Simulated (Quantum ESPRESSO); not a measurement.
# Angle-resolved view of bilayer T-SnS2

Aim: the bands that angle-resolved photoemission would see on bilayer T-SnS2, and the vacuum level.

Method: DFT, PBEsol, plane waves, ultrasoft GBRV pseudopotentials, scalar-relativistic, in the first sound run; inputs show where later runs differ, in Quantum ESPRESSO 7.5.

This is a report of a sequence of runs, with most program output left out.

## 1. The starting structure

The cell holds 6 atoms: 4 S and 2 Sn. Its edges and angles: a = 3.639 Å, b = 3.639 Å, c = 23.802 Å, α = 90.0°, β = 90.0°, γ = 120.0°. It derives from SnS2. How the cell was made: sheets cut from a layered crystal; 2 sheets. Regions: L1, 1 atom (1 S); L2, 1 atom (1 Sn); L3, 1 atom (1 S); rest, 3 atoms (2 S and 1 Sn). Vacuum lies along c.

## 2. Relaxing the atoms

The cut or typed positions aren't at rest, and spectra shift with geometry, so the relaxation comes first. A dispersion term is on, which sets the spacing of the sheets.

Input file relax.in:

```
&control
  calculation = 'relax'
  prefix = 'pes'
  outdir = './tmp'
  pseudo_dir = './pp'
  tprnfor = .true.
  nstep = 45
  forc_conv_thr = 0.00117
/
&system
  ibrav = 0
  nat = 6
  ntyp = 2
  ecutwfc = 40.0
  ecutrho = 200.0
  occupations = 'smearing'
  nbnd = 34
  smearing = 'fd'
  degauss = 0.00147
  vdw_corr = 'dft-d3'
  dftd3_version = 4
/
&electrons
  conv_thr = 3.6e-08
  mixing_beta = 0.3
  electron_maxstep = 120
  mixing_mode = 'local-TF'
/
&ions
/
ATOMIC_SPECIES
S 32.0600 s_pbesol_v1.4.uspp.F.UPF
Sn 118.7100 sn_pbesol_v1.4.uspp.F.UPF
CELL_PARAMETERS angstrom
 3.639000000 0.000000000 0.000000000
 -1.819500000 3.151466444 0.000000000
 0.000000000 0.000000000 23.802000000
ATOMIC_POSITIONS crystal
S 0.333333333 0.666666667 0.684900429
Sn 0.000000000 0.000000000 0.623266952
S 0.666666667 0.333333333 0.561633476
S 0.333333333 0.666666667 0.438366524
Sn 0.000000000 0.000000000 0.376733048
S 0.666666667 0.333333333 0.315099571
K_POINTS automatic
6 6 1 0 0 0
```

Run with:

```
> OMP_NUM_THREADS=1 mpirun -n 4 pw.x -nk 4 -in relax.in > relax.out
```

Wall time 4.5 min (4 MPI ranks of Intel Xeon Platinum 8488C (Sapphire Rapids), shared host); 18 min of CPU time.

Relaxation path:

```tsv
step	energy less that of the first step (eV)	largest force (eV/Å)
1	0.0000	0.1164
2	-0.0007	0.0970
3	-0.0012	0.0777
4	-0.0019	0.0518
5	-0.0024	0.0525
6	-0.0028	0.0760
7	-0.0032	0.0925
8	-0.0040	0.1096
9	-0.0055	0.1249
10	-0.0076	0.1393
11	-0.0108	0.1457
12	-0.0144	0.1370
13	-0.0169	0.1075
14	-0.0183	0.0486
15	-0.0186	0.0023
```

The atoms that moved most (Å):

```tsv
atom	dx	dy	dz	length
S4	0.000	0.000	0.155	0.155
S3	0.000	0.000	-0.155	0.155
Sn2	0.000	0.000	-0.151	0.151
Sn5	0.000	0.000	0.151	0.151
S1	0.000	0.000	-0.147	0.147
S6	0.000	0.000	0.147	0.147
```

Final coordinates:

```cif
data_structure
_symmetry_space_group_name_H-M 'P 1'
_symmetry_Int_Tables_number 1
_cell_length_a 3.6390
_cell_length_b 3.6390
_cell_length_c 23.8020
_cell_angle_alpha 90.000
_cell_angle_beta 90.000
_cell_angle_gamma 120.000
_cell_volume 272.97
loop_
_atom_site_label
_atom_site_type_symbol
_atom_site_fract_x
_atom_site_fract_y
_atom_site_fract_z
_atom_site_occupancy
S1 S 0.33333 0.66667 0.67873 1
Sn2 Sn 0.00000 0.00000 0.61690 1
S3 S 0.66667 0.33333 0.55511 1
S4 S 0.33333 0.66667 0.44489 1
Sn5 Sn 0.00000 0.00000 0.38310 1
S6 S 0.66667 0.33333 0.32127 1
```

A gap read on the k-mesh alone can miss the band edges.

This step gave:

```yaml
free_energy: -5634.6911 eV
fermi_energy: 0.4880 eV
gap_on_the_k_mesh: 1.458 eV
```

The relaxation ends 3.1 meV an atom lower, with a largest force of 0.0023 eV/Å.

## 3. Self-consistent run

The self-consistent run comes first.

Input file scf.in:

```
&control
  calculation = 'scf'
  prefix = 'pes'
  outdir = './tmp'
  pseudo_dir = './pp'
  tprnfor = .true.
/
&system
  ibrav = 0
  nat = 6
  ntyp = 2
  ecutwfc = 40.0
  ecutrho = 200.0
  occupations = 'smearing'
  nbnd = 35
  smearing = 'fd'
  degauss = 0.00147
/
&electrons
  conv_thr = 3.6e-08
  mixing_beta = 0.3
  electron_maxstep = 120
  mixing_mode = 'local-TF'
/
ATOMIC_SPECIES
S 32.0600 s_pbesol_v1.4.uspp.F.UPF
Sn 118.7100 sn_pbesol_v1.4.uspp.F.UPF
CELL_PARAMETERS angstrom
 3.638999790 0.000000000 0.000000000
 -1.819499890 3.151464790 0.000000000
 0.000000000 0.000000000 23.801998930
ATOMIC_POSITIONS crystal
S 0.333333330 0.666666670 0.678734770
Sn 0.000000000 0.000000000 0.616904870
S 0.666666670 0.333333330 0.555108340
S 0.333333330 0.666666670 0.444891660
Sn 0.000000000 0.000000000 0.383095130
S 0.666666670 0.333333330 0.321265230
K_POINTS automatic
12 12 1 0 0 0
```

Run with:

```
> OMP_NUM_THREADS=1 mpirun -n 4 pw.x -nk 4 -in scf.in > scf.out
```

Wall time 41 s (4 MPI ranks); 2.7 min of CPU time.

Numbers from this step:

| Item | Value |
| --- | --- |
| free energy | -5633.3227 eV |
| Fermi energy | 0.6906 eV |
| gap on the k-mesh | 1.440 eV |

## 4. Planar potential and vacuum level

pp.x writes the bare plus Hartree potential and average.x takes its planar mean, whose flat part in the vacuum is the vacuum level.

Input file pp.in:

```
&inputpp
  prefix = 'pes'
  outdir = './tmp'
  filplot = 'v.dat'
  plot_num = 11
/
```

Input file average.in:

```
1
v.dat
1.0
400
3
3.779
```

Run with:

```
> OMP_NUM_THREADS=1 pp.x -in pp.in > pp.out
> OMP_NUM_THREADS=1 average.x < average.in > average.out
```

The job ended after 3.4 s (1 MPI rank).

This step gave:

```yaml
ionisation_potential_upper_face: 6.625 eV
upper_vacuum_level_less_the_lowest_empty_level_kohn_sham_affinity: 5.210 eV
ionisation_potential_lower_face: 6.625 eV
gap_on_the_path: 1.415 eV
```

The planar mean, electrostatic potential oscillates, so the rows of the table below give means over windows of 1.81 Å about each position, cut where the curve ends. Its maxima inside the range that stand out by 2 % of the span (Å: eV): 8.3: -4.82, 9.9: -4.89, 11.9: 5.36, 13.9: -4.89, 15.5: -4.82. Its minima: 7.7: -8.99, 9.1: -12.4, 10.5: -9.04, 13.3: -9.04, 14.7: -12.4, 16.1: -8.99.

From the valence-band maximum. Table of planar mean, electrostatic potential by z; means over each step:

```tsv
z (Å)	planar mean, electrostatic potential (eV)
0.91	6.62
2.71	6.62
4.52	6.62
6.33	4.71
8.14	-7.61
9.95	-8.22
11.76	2.60
13.57	-6.90
15.38	-8.56
17.20	2.84
19.00	6.61
20.81	6.62
22.62	6.62
```

## 5. Bands by layer

The bands are solved at chosen points on the fixed potential, and their plane-wave coefficients give each state's share by layer.

bands.in, as its differences from scf.in of step 3:

```diff
@@ -1,3 +1,3 @@
 &control
-  calculation = 'scf'
+  calculation = 'bands'
   prefix = 'pes'
@@ -5,3 +5,3 @@
   pseudo_dir = './pp'
-  tprnfor = .true.
+  verbosity = 'high'
 /
@@ -23,2 +23,3 @@
   mixing_mode = 'local-TF'
+  diago_full_acc = .true.
 /
@@ -38,3 +39,12 @@
 S 0.666666670 0.333333330 0.321265230
-K_POINTS automatic
-12 12 1 0 0 0
+K_POINTS crystal
+48
+ 0.33333333 0.33333333 0.00000000 1
+ 0.31666667 0.31666667 0.00000000 1
+ 0.30000000 0.30000000 0.00000000 1
+ 0.28333333 0.28333333 0.00000000 1
+ 0.26666667 0.26666667 0.00000000 1
+ 0.25000000 0.25000000 0.00000000 1
+ ! [... 40 more points ...]
+ 0.36666667 0.26666667 0.00000000 1
+ 0.35000000 0.30000000 0.00000000 1
```

Run with:

```
> OMP_NUM_THREADS=1 mpirun -n 4 pw.x -nk 4 -in bands.in > bands.out
```

Run time: 60 s. Hardware: 4 MPI ranks; 4 min of CPU time.

A(k,E), total over k along the path and E. Zero: valence-band maximum.

Values in eV⁻¹, 12 rows by 16 columns, each cell a mean:
```
1.76 1.88 2.39 3.07 2.63 2.44 2.37 2.43 2.84 2.41 2.08 2.35 2.62 2.63 2.68 1.79
0.30 0.40 0.47 0.71 1.90 2.18 1.69 1.85 1.93 1.57 1.57 1.60 1.60 1.38 0.40 0.29
0.36 0.31 0.33 0.45 0.76 1.26 1.86 1.65 0.85 0.40 0.25 0.27 0.29 0.21 0.21 0.35
1.24 1.35 1.41 1.34 1.13 1.24 1.39 1.33 1.22 1.39 1.06 0.47 0.31 0.78 1.39 1.25
0.28 0.23 0.20 0.20 0.22 0.28 0.41 0.33 0.26 0.31 0.77 1.34 1.48 1.02 0.32 0.28
0.62 0.70 0.90 1.00 1.24 1.96 2.64 2.33 1.94 1.68 1.27 0.99 0.90 0.67 0.63 0.61
2.29 2.01 1.99 2.84 3.48 4.35 4.79 4.78 3.48 2.12 2.24 2.51 2.59 2.70 2.45 2.33
0.73 1.31 2.09 1.74 2.56 2.03 0.96 1.27 2.49 2.95 2.57 2.21 2.04 1.56 0.94 0.69
2.15 2.31 1.98 2.44 1.24 0.24 0.17 0.19 0.64 1.46 1.23 1.32 1.48 1.98 2.32 2.12
2.70 2.15 1.62 0.67 0.27 0.37 0.46 0.42 0.30 0.52 1.32 1.34 1.06 1.23 2.07 2.72
0.25 0.29 0.32 1.01 1.39 1.25 1.14 1.19 1.34 1.29 0.54 0.51 0.78 0.67 0.37 0.25
0.31 0.94 1.42 0.72 0.23 0.19 0.19 0.19 0.20 0.39 1.24 1.27 0.82 0.72 0.54 0.25
```
Columns: k along the path (Å⁻¹) from 0 to 2.72; rows upwards: E (eV) from -6.86 to 6.29.

A(k,E), top over k along the path and E. Zero: valence-band maximum.

Ten even steps from '0' (0.03 eV⁻¹) to '9' (2.05 eV⁻¹), each cell a mean:
```
223334434321112356555556555422
332334564466666631111111223333
000000124433332233333222220000
000000000231113311001112100000
000000000013331000000000000000
111112223322222321000000000011
111222110012121112210000012211
000000000000100000123222231000
000000000000000000000112100000
000000000000000000000000000000
111111122345654433322111111111
333322345669997422344554543333
332223543464236764221112223333
011233213521112345543222210000
001221244100000122234444433100
233233431000000012111111233332
654333200000000001221000012356
333321000000000000012211122333
000000001111111110000122221100
000000122211111122200000000000
000013210000000000131000000000
001320000000000000002321111100
```
Columns: k along the path (Å⁻¹) from 0 to 2.72; rows upwards: E (eV) from -6.86 to 6.29.

A(k,E), middle over k along the path and E. Zero: valence-band maximum.

Ten even steps from '0' (0.04 eV⁻¹) to '9' (2.93 eV⁻¹), each cell a mean:
```
111123322100000123223333334211
111112332233333321000111122111
000000012211111122222222220000
000000000121012210000111100000
000000000012221000000000000000
111111122211111211000000000011
111111100011111011110000001111
000000000000000000012211121000
000000000000000000000011100000
000000000000000000000000000000
111112222345554444332211111111
333322346668996322334444443333
221123333354235652111111122222
001123212431112334432111110000
001221123100000121233344322100
223222231000000012111111232222
543223210000000001210000002345
333221000000000000012111112233
000000000111111100000112111000
000000111111111111100000000000
000002100000000000111000000000
000110000000000000001111100000
```
Columns: k along the path (Å⁻¹) from 0 to 2.72; rows upwards: E (eV) from -6.86 to 6.29.

Peaks of A(k,E) at the labelled points: for each region the eleven nearest the zero at most, each over 6 % of that point's highest, and the highest may be left out; weight and spread sum the levels within three half widths or 0.3 eV, so near peaks share levels. Peaks of the spectral function, the first 40 of 73 rows:

```tsv
point	weight on	E (eV)	A (1/eV)	weight near the peak	rms spread of levels (eV)
K	total	-4.06	4.078	5	0.23
K	total	-3.62	5.625	6	0.293
K	total	-1.22	3.441	2	0
K	total	-0.42	3.42	2	0
K	total	2.16	1.745	1	0
K	total	2.94	1.742	1	0
K	total	5.62	3.34	2	0
K	top	-4.06	1.21	1.571	0.224
K	top	-3.62	1.835	1.862	0.284
K	top	-1.22	1.098	0.642	0
K	top	-0.42	0.998	0.579	0
K	top	2.16	0.532	0.303	0
K	top	2.94	0.563	0.324	0
K	top	5.62	1.189	0.713	0
K	middle	-4.06	1.658	1.858	0.236
K	middle	-3.6	1.959	2.277	0.309
K	middle	-1.22	1.245	0.716	0
K	middle	-0.42	1.424	0.841	0
K	middle	2.16	0.681	0.394	0
K	middle	2.94	0.617	0.352	0
K	middle	5.62	0.961	0.573	0
Γ	total	-5.54	1.715	1	0
Γ	total	-4.74	1.726	1	0
Γ	total	-1.54	2.094	1	0
Γ	total	-0.58	7.994	9	0.204
Γ	total	-0.28	8.667	9	0.204
Γ	total	2.18	1.872	1	0
Γ	total	2.94	2.039	1	0
Γ	total	3.64	3.405	2	0.029
Γ	total	5.3	4.936	4	0.115
Γ	total	6.22	1.918	1	0
Γ	top	-5.54	0.537	0.311	0
Γ	top	-4.74	0.613	0.359	0
Γ	top	-1.54	0.649	0.318	0
Γ	top	-0.28	2.725	2.633	0.192
Γ	top	2.18	0.634	0.341	0
Γ	top	2.94	0.702	0.351	0
Γ	top	3.64	1.077	0.627	0.029
Γ	top	5.32	1.813	1.478	0.115
Γ	top	6.22	0.527	0.256	0
```

States with weight above 0.08 nearest the zero at K of the zone, within the window kept, -7.1 to 6.4 eV (levels that the program groups as degenerate share a row):

```tsv
E (eV)	weight, total	weight, top	weight, middle
-7.14	1.00	0.38	0.23
-4.08	2.00	0.57	0.85
-3.63	2.00	0.72	0.56
-3.58	1.00	0.28	0.45
-3.25	1.00	0.29	0.42
-1.23	2.00	0.64	0.72
-0.41	2.00	0.58	0.84
2.15	1.00	0.30	0.39
2.94	1.00	0.32	0.35
5.62	2.00	0.71	0.57
```

States with weight above 0.08 nearest the zero at Γ of the zone, within the window kept, -7.1 to 6.4 eV (levels that the program groups as degenerate share a row):

```tsv
E (eV)	weight, total	weight, top	weight, middle
-1.56	1.00	0.32	0.36
-0.69	2.00	0.41	1.18
-0.58	2.00	0.64	0.73
-0.34	1.00	0.32	0.36
-0.28	2.00	0.74	0.52
-0.16	2.00	0.53	0.94
2.17	1.00	0.34	0.32
2.94	1.00	0.35	0.30
3.61	1.00	0.29	0.42
3.67	1.00	0.34	0.32
```

States with weight above 0.08 nearest the zero at M of the zone, within the window kept, -7.1 to 6.4 eV (levels that the program groups as degenerate share a row):

```tsv
E (eV)	weight, total	weight, top	weight, middle
-2.65	1.00	0.29	0.43
-2.53	1.00	0.29	0.41
-2.37	1.00	0.34	0.32
-1.94	1.00	0.35	0.30
-0.91	1.00	0.29	0.41
-0.60	1.00	0.34	0.32
-0.57	1.00	0.29	0.42
-0.25	1.00	0.26	0.48
1.44	1.00	0.33	0.35
1.63	1.00	0.34	0.31
```

## 6. With spin–orbit coupling: self-consistent run

This step: DFT, PBEsol, plane waves, norm-conserving PseudoDojo pseudopotentials, with spin-orbit coupling (Quantum ESPRESSO 7.5).

Spin–orbit coupling splits and shifts levels of heavy atoms, so the bands are solved again with spinors.

Edit scf.in of step 3 so:

```diff
@@ -11,8 +11,10 @@
   ntyp = 2
-  ecutwfc = 40.0
-  ecutrho = 200.0
+  ecutwfc = 72.0
+  ecutrho = 288.0
   occupations = 'smearing'
-  nbnd = 35
+  nbnd = 70
   smearing = 'fd'
   degauss = 0.00147
+  noncolin = .true.
+  lspinorb = .true.
 /
@@ -25,4 +27,4 @@
 ATOMIC_SPECIES
-S 32.0600 s_pbesol_v1.4.uspp.F.UPF
-Sn 118.7100 sn_pbesol_v1.4.uspp.F.UPF
+S 32.0600 S.upf
+Sn 118.7100 Sn.upf
 CELL_PARAMETERS angstrom
```

Run with:

```
> OMP_NUM_THREADS=1 mpirun -n 4 pw.x -nk 4 -in scf.in > scf.out
```

The job ended after 4.8 min (4 MPI ranks; 19 min of CPU time).

This step gave:

* free energy: -5478.6898 eV
* Fermi energy: 0.6368 eV
* gap on the k-mesh: 1.436 eV

## 7. With spin–orbit coupling: planar potential

pp.in is that of step 4.

average.in is that of step 4.

Run with:

```
> OMP_NUM_THREADS=1 pp.x -in pp.in > pp.out
> OMP_NUM_THREADS=1 average.x < average.in > average.out
```

It took 2.6 s on 1 MPI rank.

This step gave:

* ionisation potential, upper face: 6.619 eV
* upper vacuum level less the lowest empty level (Kohn–Sham affinity): 5.208 eV
* ionisation potential, lower face: 6.619 eV

The planar mean, electrostatic potential oscillates, so the rows of the table below give means over windows of 1.81 Å about each position, cut where the curve ends. Its maxima inside the range that stand out by 2 % of the span (Å: eV): 8.3: -4.53, 9.9: -4.57, 11.9: 5.35, 13.9: -4.57, 15.5: -4.53. Its minima: 7.7: -9.18, 9.1: -12.6, 10.5: -9.21, 13.3: -9.21, 14.7: -12.6, 16.1: -9.18.

From the valence-band maximum. Planar mean, electrostatic potential against z; means over each step:

z (Å), planar mean, electrostatic potential (eV) and a bar from the least value:
```
     0.91        6.6 ##############################
     2.71        6.6 ##############################
     4.52        6.6 ##############################
     6.33        4.7 ##########################
     8.14       -7.5 ##
     9.95       -8.1 #
    11.76        2.6 ######################
    13.57       -6.7 ###
    15.38       -8.5 
    17.20        2.9 #######################
    19.00        6.6 ##############################
    20.81        6.6 ##############################
    22.62        6.6 ##############################
```

## 8. With spin–orbit coupling

The bands are solved at chosen points on the fixed potential.

Edit bands.in of step 5 so:

```diff
@@ -11,8 +11,10 @@
   ntyp = 2
-  ecutwfc = 40.0
-  ecutrho = 200.0
+  ecutwfc = 72.0
+  ecutrho = 288.0
   occupations = 'smearing'
-  nbnd = 35
+  nbnd = 70
   smearing = 'fd'
   degauss = 0.00147
+  noncolin = .true.
+  lspinorb = .true.
 /
@@ -26,4 +28,4 @@
 ATOMIC_SPECIES
-S 32.0600 s_pbesol_v1.4.uspp.F.UPF
-Sn 118.7100 sn_pbesol_v1.4.uspp.F.UPF
+S 32.0600 S.upf
+Sn 118.7100 Sn.upf
 CELL_PARAMETERS angstrom
@@ -40,3 +42,3 @@
 K_POINTS crystal
-48
+61
  0.33333333 0.33333333 0.00000000 1
@@ -47,4 +49,4 @@
  0.25000000 0.25000000 0.00000000 1
- ! [... 40 more points ...]
- 0.36666667 0.26666667 0.00000000 1
- 0.35000000 0.30000000 0.00000000 1
+ ! [... 53 more points ...]
+ 0.34166667 0.31666667 0.00000000 1
+ 0.33333333 0.33333333 0.00000000 1
```

Run with:

```
> OMP_NUM_THREADS=1 mpirun -n 4 pw.x -nk 4 -in bands.in > bands.out
```

Wall time 10 min (4 MPI ranks).

This step gave:

```yaml
gap_on_the_path: 1.412 eV
least_direct_gap_on_the_path: 1.696 eV
valence_top_on_path: 0.0248 eV
```

The electronic bands at the labelled points (eV, zero at the valence-band maximum; v1 is the highest filled band, c1 the lowest empty one):

```tsv
point	v4	v3	v2	v1	c1	c2	c3	c4
K	-0.42	-0.42	-0.41	-0.41	2.15	2.15	2.94	2.94
halfway	-0.55	-0.55	-0.02	-0.02	2.79	2.79	2.80	2.80
Γ	-0.19	-0.19	-0.15	-0.15	2.17	2.17	2.93	2.93
halfway	-0.19	-0.19	-0.08	-0.08	2.25	2.25	2.70	2.70
M	-0.56	-0.56	-0.26	-0.26	1.44	1.44	1.63	1.63
halfway	-0.60	-0.60	-0.33	-0.33	2.16	2.16	2.35	2.35
K	-0.42	-0.42	-0.41	-0.41	2.15	2.15	2.94	2.94
```

The path shows an indirect gap of 1.41 eV (valence top between K and Γ, conduction bottom at M). The least direct gap is 1.70 eV.

## 9. Summary of results

- ionisation potential: 6.62 eV
- electron affinity (Kohn–Sham): 5.21 eV

What this shows: The valence top of bilayer T-SnS2 lies 6.62 eV below the vacuum and the lowest empty level 5.21 eV without spin–orbit coupling (6.62 and 5.21 eV with it). The gap on the path is indirect, from a point between K and Γ to M; with spin–orbit coupling it is indirect, from a point between K and Γ to M, 1.41 eV. The in-plane lattice is the parent's, not this functional's own, and band edges are sensitive to such strain. Where the k-mesh misses a band edge that the path finds, ionisation potential and affinity are moved to the path's edges (steps: bands potential and soc potential). The affinity uses the Kohn–Sham gap, which is too small, so the true affinity is lower and the true ionisation potential usually higher.

[Logs are printed without paths, hosts, clocks, repeated set-up lines and the standing remarks that a program may print on its own settings, such as how far it seeks lower states.]

[Hosts, paths, dates, database ids (printed as entryN), source tags and the programs' standing remarks are cut or masked in the printed files.]

[Maps of the electrostatic potential energy from the unnamed code leave out the sawtooth potential of an applied field or a dipole correction, so their vacuum need not be flat; work functions include it.]
